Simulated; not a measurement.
# Cost against accuracy in the optics of TiSe2

How far do the settings move the optical read-outs of TiSe2? The cell comes from an older database entry, whose edges can differ from later determinations, mostly by under a per cent.

Method: DFT, PBE, plane-wave PAW, default files, scalar-relativistic, independent-particle optical response without local fields.

## 1. Starting point

Symmetry: P-3m1, No. 164, trigonal system. Conventional cell: a = 3.536 Å, b = 3.536 Å, c = 6.004 Å, α = 90.00°, β = 90.00°, γ = 120.00°. Nearest to Se lie 3 Ti at 2.55 Å. Ti has 6 Se at 2.55 Å nearest. Farther neighbours and most contacts between anions are not listed.

## 2. Spectrum

The spectrum is a sum over vertical transitions between filled and empty bands at the fixed density, so many empty bands are needed.

Contents of input.yaml:

```yaml
crystal:
  lattice:
    - [3.536, 0.0, 0.0]
    - [-1.768, 3.0622658278, 0.0]
    - [0.0, 0.0, 6.004]
  atoms:
    - { symbol: Se, position: [0.6666666667, 0.3333333333, 0.7448] }
    - { symbol: Se, position: [0.3333333333, 0.6666666667, 0.2552] }
    - { symbol: Ti, position: [0.0, 0.0, 0.0] }
kpoints:
  mp_grid: { grid: [10, 10, 5] }
scf:
  occupations: { method: fermi_dirac, width: 0.05 }
hamiltonian:
  xc: pbe
  pseudopotentials: { kind: paw }
output:
  optics:
    e_range: [0, 20]
    de: 0.05
    sigma: 0.1
    drude_damping: 0.05
    nscf_kmesh: { grid: [12, 12, 6] }
    bands: { spectra_wanted_up_to: 20 }
```

Started as:

```
> dft run input.yaml --threads 4 --pin off --max-ram 8192MiB --backend cpu --events-out ev --progress --plain --runs-dir out
```

Numbers of over 12 decimals in the logs are rounded to 6 here.

The program printed:

```text
[...]
Crystal: 3 atoms, lattice volume = 65.012 Å³
Basis set: ecut = 420 eV, 1287 PW (Γ)
Bands: 27, of which v1, the nominal top of the filled ones, is band 22 counted from 1 (21 counted from 0)
[...]
Space group: P-3m1 (ITA 164), of the structure as read, at distance tolerance 4.0e-5 Å
k-points: 58 of 500
[...]
SCF 1 converged in 9 iterations: F = -13441.176670 eV  dr2 = 4.47e-13
[...]
SCF converged after 9 iterations
Free energy (F): -13441.176670 eV
[...]
Fermi energy:    9.654249 eV
[...]
(head of the table of spectra)
# intraband_term = drude
# n_periodic_directions = 3
# eps1_interband_at_0(xx yy zz xy xz yz) = 83.278911 83.278911 44.822024 0.000000 0.000000 0.000000
# eps1_interband_at_0_completed(xx yy zz) = 83.312368 83.312368 44.855428
# k_sum = mesh_cells
# eps2_relative_error = 0.0005
# drude_weight_relative_error = 0.0056
# eps1_interband_at_0_relative_error = 0.0053
# f_sum_interband_n_eff(xx yy zz) = 20.389665 20.389665 20.575267
# f_sum_interband_n_eff_momentum_only(xx yy zz) = 17.497839 17.497839 17.675430
# fermi_ev = 9.664071
# fermi_mp_grid = 12 12 6
# fermi_mp_shift = 0 0 0
# occupation_method = fermi_dirac
# smearing_width_ev = 5e-2
# drude_damping_ev = 5e-2
# drude_plasma_energy_squared_ev2(xx yy zz xy xz yz) = 7.160551 7.160551 2.990677 0.000000 0.000000 0.000000
# drude_plasma_energy_ev(xx yy zz) = 2.675921 2.675921 1.729357
# f_sum_intraband_n_eff(xx yy zz) = 0.337620 0.337620 0.141010
# f_sum_n_eff(xx yy zz) = 20.727284 20.727284 20.716277 of n_electrons = 44.000000
```

Elapsed: 2.1 min, on 4 threads of Intel Xeon 6975P-C (Granite Rapids), shared host; peak memory 1.6 GiB; 8.4 min of CPU time.

Numbers from this step:

```
main peak of the optical conductivity above 1 eV, first axis : 9.240 eV
Drude plasma energy, first axis                              : 2.676 eV
bands summed                                                 : 60
spectra valid up to                                          : 30.22 eV
program's estimate of the k-sum error in Im epsilon          : 0.05 %
electrons in the f-sum                                       : 20.73
```

Table of Im ε by photon energy; read off at these points:

| photon energy (eV) | E ∥ x or y | E ∥ z |
| --- | --- | --- |
| 0.50 | 8.72 | 6.20 |
| 1.00 | 28.1 | 8.81 |
| 1.20 | 35.3 | 9.22 |
| 1.30 | 35.1 | 9.30 |
| 1.50 | 33.4 | 8.50 |
| 2.00 | 7.41 | 5.89 |
| 2.50 | 9.02 | 6.12 |
| 3.00 | 8.60 | 7.15 |
| 3.30 | 12.3 | 12.7 |
| 3.50 | 11.5 | 13.9 |
| 3.70 | 11.1 | 14.6 |
| 4.00 | 10.9 | 12.1 |
| 4.50 | 9.69 | 10.9 |
| 5.00 | 6.78 | 7.49 |
| 5.50 | 5.46 | 6.88 |
| 6.00 | 3.62 | 4.68 |
| 6.50 | 1.82 | 3.57 |
| 7.00 | 1.87 | 3.86 |
| 7.50 | 2.38 | 4.18 |
| 8.00 | 3.70 | 5.61 |
| 8.50 | 5.52 | 7.21 |
| 9.00 | 5.50 | 5.39 |
| 9.25 | 5.69 | 4.84 |
| 9.50 | 4.54 | 3.84 |
| 10.00 | 4.22 | 3.57 |
| 10.50 | 3.82 | 4.24 |
| 11.00 | 3.62 | 3.90 |
| 11.50 | 2.95 | 2.96 |
| 12.00 | 2.37 | 2.43 |
| 12.50 | 2.03 | 2.26 |
| 13.00 | 1.98 | 2.35 |
| 13.50 | 1.70 | 1.48 |
| 14.00 | 1.81 | 1.34 |
| 14.50 | 1.22 | 0.958 |
| 15.00 | 1.02 | 0.859 |
| 15.50 | 0.816 | 0.664 |
| 16.00 | 0.672 | 0.627 |
| 16.50 | 0.533 | 0.525 |
| 17.00 | 0.445 | 0.448 |
| 17.50 | 0.413 | 0.498 |
| 18.00 | 0.362 | 0.453 |
| 18.50 | 0.319 | 0.352 |
| 19.00 | 0.270 | 0.302 |
| 19.50 | 0.256 | 0.276 |
| 20.00 | 0.216 | 0.203 |

The most distinct maxima of the Im ε (E ∥ x or y) lie at 1.20, 3.30 and 9.25 eV, the highest at 1.2 eV.

## 3. Functional LDA

Another local or semilocal functional on the same cell shows how much of the result is the choice of functional.

This step: DFT, LDA, plane-wave PAW, default files, scalar-relativistic, independent-particle optical response without local fields.

input.yaml, as its differences from that of step 2:

```diff
@@ -14,3 +14,3 @@
 hamiltonian:
-  xc: pbe
+  xc: lda
   pseudopotentials: { kind: paw }
```

The program printed:

```text
[...]
Crystal: 3 atoms, lattice volume = 65.012 Å³
Basis set: ecut = 420 eV, 1287 PW (Γ)
Bands: 27, of which v1, the nominal top of the filled ones, is band 22 counted from 1 (21 counted from 0)
[...]
k-points: 58 of 500
[...]
SCF 1 converged in 9 iterations: F = -13220.237913 eV  dr2 = 3.16e-12
[...]
SCF converged after 9 iterations
Free energy (F): -13220.237913 eV
[...]
Fermi energy:    9.311323 eV
[...]
(head of the table of spectra)
# intraband_term = drude
# n_periodic_directions = 3
[...]
# eps1_interband_at_0_completed(xx yy zz) = 86.555905 86.555905 51.075980
# k_sum = mesh_cells
# eps2_relative_error = 0.0005
# drude_weight_relative_error = 0.0101
# eps1_interband_at_0_relative_error = 0.0052
# f_sum_interband_n_eff(xx yy zz) = 20.316499 20.316499 20.504923
# f_sum_interband_n_eff_momentum_only(xx yy zz) = 17.472272 17.472272 17.649825
# fermi_ev = 9.327080
# fermi_mp_grid = 12 12 6
# fermi_mp_shift = 0 0 0
# occupation_method = fermi_dirac
# smearing_width_ev = 5e-2
# drude_damping_ev = 5e-2
[...]
# drude_plasma_energy_ev(xx yy zz) = 2.820622 2.820622 1.927599
# f_sum_intraband_n_eff(xx yy zz) = 0.375121 0.375121 0.175192
# f_sum_n_eff(xx yy zz) = 20.691620 20.691620 20.680115 of n_electrons = 44.000000
```

Run time: 2.1 min. Hardware: 4 threads; peak memory 1.6 GiB.

Numbers from this step:

* main peak of the optical conductivity above 1 eV, first axis: 9.151 eV
* Drude plasma energy, first axis: 2.821 eV
* spectra valid up to: 30.13 eV
* electrons in the f-sum: 20.69

The Im ε, E ∥ x or y has structure finer than the step of the table below, so its rows give means over 1 eV, whole bins alone (the curve runs from 0.3 to 20 eV). Peaks (eV: height): base run 1.2: 35.3, 3.3: 12.3, 9.2: 5.69; functional LDA 1.4: 37.0, 3.3: 11.8.

The runs together, line E ∥ x or y. Table of Im ε, E ∥ x or y by photon energy; means over each step:

| photon energy (eV) | base run | functional LDA |
| --- | --- | --- |
| 1 | 26.8 | 29.1 |
| 2 | 11.5 | 10.9 |
| 3 | 10.2 | 10.3 |
| 4 | 11.0 | 10.9 |
| 5 | 6.81 | 6.79 |
| 6 | 3.72 | 3.76 |
| 7 | 1.87 | 2.03 |
| 8 | 3.92 | 4.26 |
| 9 | 5.48 | 5.30 |
| 10 | 4.14 | 3.96 |
| 11 | 3.45 | 3.35 |
| 12 | 2.48 | 2.38 |
| 13 | 1.92 | 1.89 |
| 14 | 1.62 | 1.59 |
| 15 | 1.02 | 0.995 |
| 16 | 0.663 | 0.649 |
| 17 | 0.460 | 0.450 |
| 18 | 0.364 | 0.353 |
| 19 | 0.274 | 0.271 |

The conductivity's main peak above 1 eV goes from 9.24 to 9.15 eV and the Drude plasma energy along the first axis goes from 2.68 to 2.82 eV, at about the same cost.

## 4. Spin-orbit coupling

Does spin-orbit coupling matter here? It needs spinor wave functions, so it costs several times more.

This step: DFT, PBE, plane-wave PAW, default files, with spin-orbit coupling, independent-particle optical response without local fields.

input.yaml, as its differences from that of step 3:

```diff
@@ -14,4 +14,7 @@
 hamiltonian:
-  xc: lda
-  pseudopotentials: { kind: paw }
+  xc: pbe
+  pseudopotentials: { kind: paw_fr }
+magnetization:
+  noncollinear: true
+  spin_orbit: true
 output:
```

The program printed:

```text
Engine: dft, x86_64-unknown-linux-gnu
Pseudopotentials: kind: paw_fr
Pseudopotential: Se, paw_fr, valence charge 16, recommended cutoff 420 eV (normal), Se.paw#standard-fr
Pseudopotential: Ti, paw_fr, valence charge 12, recommended cutoff 420 eV (normal), Ti.paw#standard-fr
Functional definition: PBE
  parameter kappa = 0.804
  parameter beta = 0.066725
  exchange = pbe_x(kappa = kappa, mu = beta*pi^2/3)
  correlation = pbe_c(beta = beta)
non-collinear run that drives no moment, with spin-orbit: no starting moment large enough to seed its density (crystal.atoms[].spin), no starting occupations that ask for one, no magnetisation constraint and no magnetic field, so the semilocal B_xc is pinned to zero
Crystal: 3 atoms, lattice volume = 65.012 Å³
Basis set: ecut = 420 eV, 1287 PW (Γ)
Bands: 54, of which v1, the nominal top of the filled ones, is band 44 counted from 1 (43 counted from 0)
Symmetry: 12 space group operations + 12 with time reversal
Magnetic group: BNS 164.86 (UNI 1316), of the structure as read, at distance tolerance 4.0e-5 Å
k-points: 58 of 500
Projection manifold: j_resolved (fully-relativistic pseudo-atomic orbitals)
Non-local potential: Se, projectors of the file, l = 0: 2, l = 1: 4, l = 2: 6, l = 3: 2
Non-local potential: Ti, projectors of the file, l = 0: 3, l = 1: 4, l = 2: 6, l = 3: 2
PAW form: soft (Blöchl's): semilocal exchange-correlation on the pseudo side does not see the compensation charge
PAW one-centre angular grid: Se, 590 points (default); XC on 96 Gauss nodes
PAW one-centre angular grid: Ti, 590 points (default); XC on 96 Gauss nodes
Initial density: superposition of atomic densities (chi_scale 0.1, normalization cell, long waves kept (reshape's long-wave potential 0.08 eV rms))
Initial wavefunctions: pseudopotential atomic-orbital guess
Functional: x = pbe(κ = 0.804, μ = 0.219515), c = pbe(β = 0.066725)
SCF iter   1: F=—  HF=-13446.618698 eV  |F-HF|=—  |Δ(HF+E_count)|=         —  Δρ=2.15e-1  dr2=7.25e1  dr2_m=0.00e0 (ungated)  ethr=3.10e-3  |M|=0.00e0 ∫|m|=0.00e0 μB  |m|>n=0.0e0 m-floor=0.0e0 τ_xc=0.0e0  β_m=0.30  ⟨swp⟩=7.7  Hψ=7278  notcnv=0
preconditioner: auto → Kerker (q_TF=auto, 2.556 Å⁻¹)  [metal: Δε(μ)=0.039 eV  Ē_g=6.186 eV  σ=0.050 eV  W_gap=0.19  n_scr=22 (ndim 8)  ℏωp=18.4 eV  f_vac=0.013  D(μ)=5.71/eV (n_scr^D=66)]
spin=Noncollinear: Kerker preconditioning applied to the charge; magnetization (m_x, m_y, m_z) channels mix plain (no charge-response kernel on spin).
SCF iter   2: F=—  HF=-13442.817714 eV  |F-HF|=—  |Δ(HF+E_count)|=    3.80e0  Δρ=7.48e-2  dr2=4.09e0  dr2_m=0.00e0 (ungated)  ethr=3.10e-3  |M|=0.00e0 ∫|m|=0.00e0 μB  |m|>n=0.0e0 m-floor=0.0e0 τ_xc=0.0e0  β_m=0.27  ⟨swp⟩=3.1  Hψ=3588  notcnv=0  defer=82
preconditioner: auto → Resta (q_TF=auto, 2.556 Å⁻¹)  ε∞=6.5  [insulator: Δε(μ)=0.158 eV  Ē_g=7.886 eV  σ=0.050 eV  W_gap=0.54  n_scr=22 (ndim 8)  ℏωp=18.4 eV  f_vac=0.006  D(μ)=0.37/eV (n_scr^D=0)  ε∞_Penn≈6.5]
spin=Noncollinear: Resta preconditioning applied to the charge; magnetization (m_x, m_y, m_z) channels mix plain (no charge-response kernel on spin).
SCF iter   3: F=—  HF=-13442.119898 eV  |F-HF|=—  |Δ(HF+E_count)|=   6.98e-1  Δρ=4.41e-2  dr2=1.84e0  dr2_m=0.00e0 (ungated)  ethr=3.10e-3  |M|=0.00e0 ∫|m|=0.00e0 μB  |m|>n=0.0e0 m-floor=0.0e0 τ_xc=0.0e0  β_m=0.64  ⟨swp⟩=2.6  Hψ=2662  notcnv=0  defer=106
SCF iter   4: F=—  HF=-13441.711209 eV  |F-HF|=—  |Δ(HF+E_count)|=   4.09e-1  Δρ=3.29e-2  dr2=1.29e0  dr2_m=0.00e0 (ungated)  ethr=3.10e-3  |M|=0.00e0 ∫|m|=0.00e0 μB  |m|>n=0.0e0 m-floor=0.0e0 τ_xc=0.0e0  β_m=0.69  ⟨swp⟩=3.0  Hψ=3232  notcnv=0  defer=106
SCF iter   5: F=—  HF=-13441.582848 eV  |F-HF|=—  |Δ(HF+E_count)|=   1.28e-1  Δρ=6.10e-3  dr2=4.66e-2  dr2_m=0.00e0 (ungated)  ethr=2.93e-3  |M|=0.00e0 ∫|m|=0.00e0 μB  |m|>n=0.0e0 m-floor=0.0e0 τ_xc=0.0e0  β_m=0.72  ⟨swp⟩=2.1  Hψ=2015  notcnv=0  defer=114
SCF iter   6: F=—  HF=-13441.579286 eV  |F-HF|=—  |Δ(HF+E_count)|=   3.56e-3  Δρ=1.82e-3  dr2=2.93e-3  dr2_m=0.00e0 (ungated)  ethr=1.06e-4  |M|=0.00e0 ∫|m|=0.00e0 μB  |m|>n=0.0e0 m-floor=0.0e0 τ_xc=0.0e0  β_m=0.86  ⟨swp⟩=2.7  Hψ=2255  notcnv=0  defer=90
SCF iter   7: F=—  HF=-13441.580075 eV  |F-HF|=—  |Δ(HF+E_count)|=   7.89e-4  Δρ=7.50e-4  dr2=7.82e-4  dr2_m=0.00e0 (ungated)  ethr=6.66e-6  |M|=0.00e0 ∫|m|=0.00e0 μB  |m|>n=0.0e0 m-floor=0.0e0 τ_xc=0.0e0  β_m=0.93  ⟨swp⟩=2.0  Hψ=2230  notcnv=0  defer=90
SCF iter   8: F=—  HF=-13441.580116 eV  |F-HF|=—  |Δ(HF+E_count)|=   4.14e-5  Δρ=1.27e-4  dr2=2.25e-5  dr2_m=0.00e0 (ungated)  ethr=1.78e-6  |M|=0.00e0 ∫|m|=0.00e0 μB  |m|>n=0.0e0 m-floor=0.0e0 τ_xc=0.0e0  β_m=0.96  ⟨swp⟩=2.0  Hψ=1762  notcnv=0  defer=90
SCF iter   9: F=—  HF=-13441.580137 eV  |F-HF|=—  |Δ(HF+E_count)|=   2.08e-5  Δρ=5.17e-5  dr2=3.37e-6  dr2_m=0.00e0 (ungated)  ethr=5.10e-8  |M|=0.00e0 ∫|m|=0.00e0 μB  |m|>n=0.0e0 m-floor=0.0e0 τ_xc=0.0e0  β_m=0.98  ⟨swp⟩=2.0  Hψ=1938  notcnv=0  defer=90
SCF iter  10: F=—  HF=-13441.580138 eV  |F-HF|=—  |Δ(HF+E_count)|=   9.68e-7  Δρ=9.19e-6  dr2=9.39e-8  dr2_m=0.00e0 (ungated)  ethr=7.65e-9  |M|=0.00e0 ∫|m|=0.00e0 μB  |m|>n=0.0e0 m-floor=0.0e0 τ_xc=0.0e0  β_m=0.99  ⟨swp⟩=2.0  Hψ=1967  notcnv=0  defer=90
SCF iter  11: F=—  HF=-13441.580138 eV  |F-HF|=—  |Δ(HF+E_count)|=   1.25e-7  Δρ=3.81e-6  dr2=1.69e-8  dr2_m=0.00e0 (ungated)  ethr=2.13e-10  |M|=0.00e0 ∫|m|=0.00e0 μB  |m|>n=0.0e0 m-floor=0.0e0 τ_xc=0.0e0  β_m=1.00  ⟨swp⟩=2.0  Hψ=1933  notcnv=0  defer=90
SCF iter  12: F=—  HF=-13441.580138 eV  |F-HF|=—  |Δ(HF+E_count)|=   1.61e-9  Δρ=5.22e-7  dr2=2.10e-10  dr2_m=0.00e0 (ungated)  ethr=3.84e-11  |M|=0.00e0 ∫|m|=0.00e0 μB  |m|>n=0.0e0 m-floor=0.0e0 τ_xc=0.0e0  β_m=1.00  ⟨swp⟩=2.0  Hψ=1800  notcnv=0  defer=90
SCF iter  13: F=—  HF=-13441.580138 eV  |F-HF|=—  |Δ(HF+E_count)|=  1.75e-10  Δρ=1.28e-7  dr2=1.17e-11  dr2_m=0.00e0 (ungated)  ethr=1.00e-12  |M|=0.00e0 ∫|m|=0.00e0 μB  |m|>n=0.0e0 m-floor=0.0e0 τ_xc=0.0e0  β_m=0.96  ⟨swp⟩=2.6  Hψ=2566  notcnv=0  defer=90
SCF iter  14: F=-13441.580138 eV  HF=-13441.580138 eV  |F-HF|=3.64e-12  |Δ(HF+E_count)|=  3.64e-12  Δρ=3.15e-8  dr2=7.37e-13  dr2_m=0.00e0 (ungated)  ethr=1.00e-12  |M|=0.00e0 ∫|m|=0.00e0 μB  |m|>n=0.0e0 m-floor=0.0e0 τ_xc=0.0e0  ⟨swp⟩=7.3  Hψ=4471  notcnv=0
SCF 1 converged in 14 iterations: F = -13441.580138 eV  dr2 = 7.37e-13
[...]
NSCF: frozen V_eff on 100 k-points
```

Run time: 14 min. Hardware: 4 threads; peak memory 4.3 GiB.

Reading the cycles: dr2 is the Hartree energy of the density residual (eV), the measure of convergence; HF is the Harris–Foulkes estimate of the energy, which meets the free energy F at convergence.

The run was cut off at the time limit after its SCF cycle had converged; no result of it is taken.

## 5. Outcome

```
main peak of the optical conductivity above 1 eV, first axis : 9.24 eV
Drude plasma energy, first axis                              : 2.68 eV
```

**Reading.** The Drude plasma energy along the first axis moves in “functional LDA” (+5 %). Along x the bare Drude plasma energy is 2.7 eV; Re ε first rises through zero at 0.47 eV, far lower, because interband transitions screen the carriers. Im ε is 8.2 there, so the loss peak at that energy is weak. In the base run ε includes the program's bounded estimate of what the bands above those summed add. The carriers' damping of 0.05 eV is typed, not computed; at 0.8 eV the carriers give 3 % of Im ε along the first axis; the rest comes from the sum over bands, which at low energy also holds close bands and the noise of the mesh. The run has no spin polarisation; magnetic order or correlation, untested here, could change the spectrum. The Fermi-Dirac width of 0.05 eV acts as an electron temperature of 580 K in the carriers' term. Besides steps told in other documents, this task had 1 step that ran out of time; those not told in a step above aren't shown.

[Logs are printed without paths, hosts, clocks, repeated set-up lines and the standing remarks that a program may print on its own settings, such as how far it seeks lower states.]

[Hosts, paths, dates, database ids (printed as entryN), source tags and the programs' standing remarks are cut or masked in the printed files.]
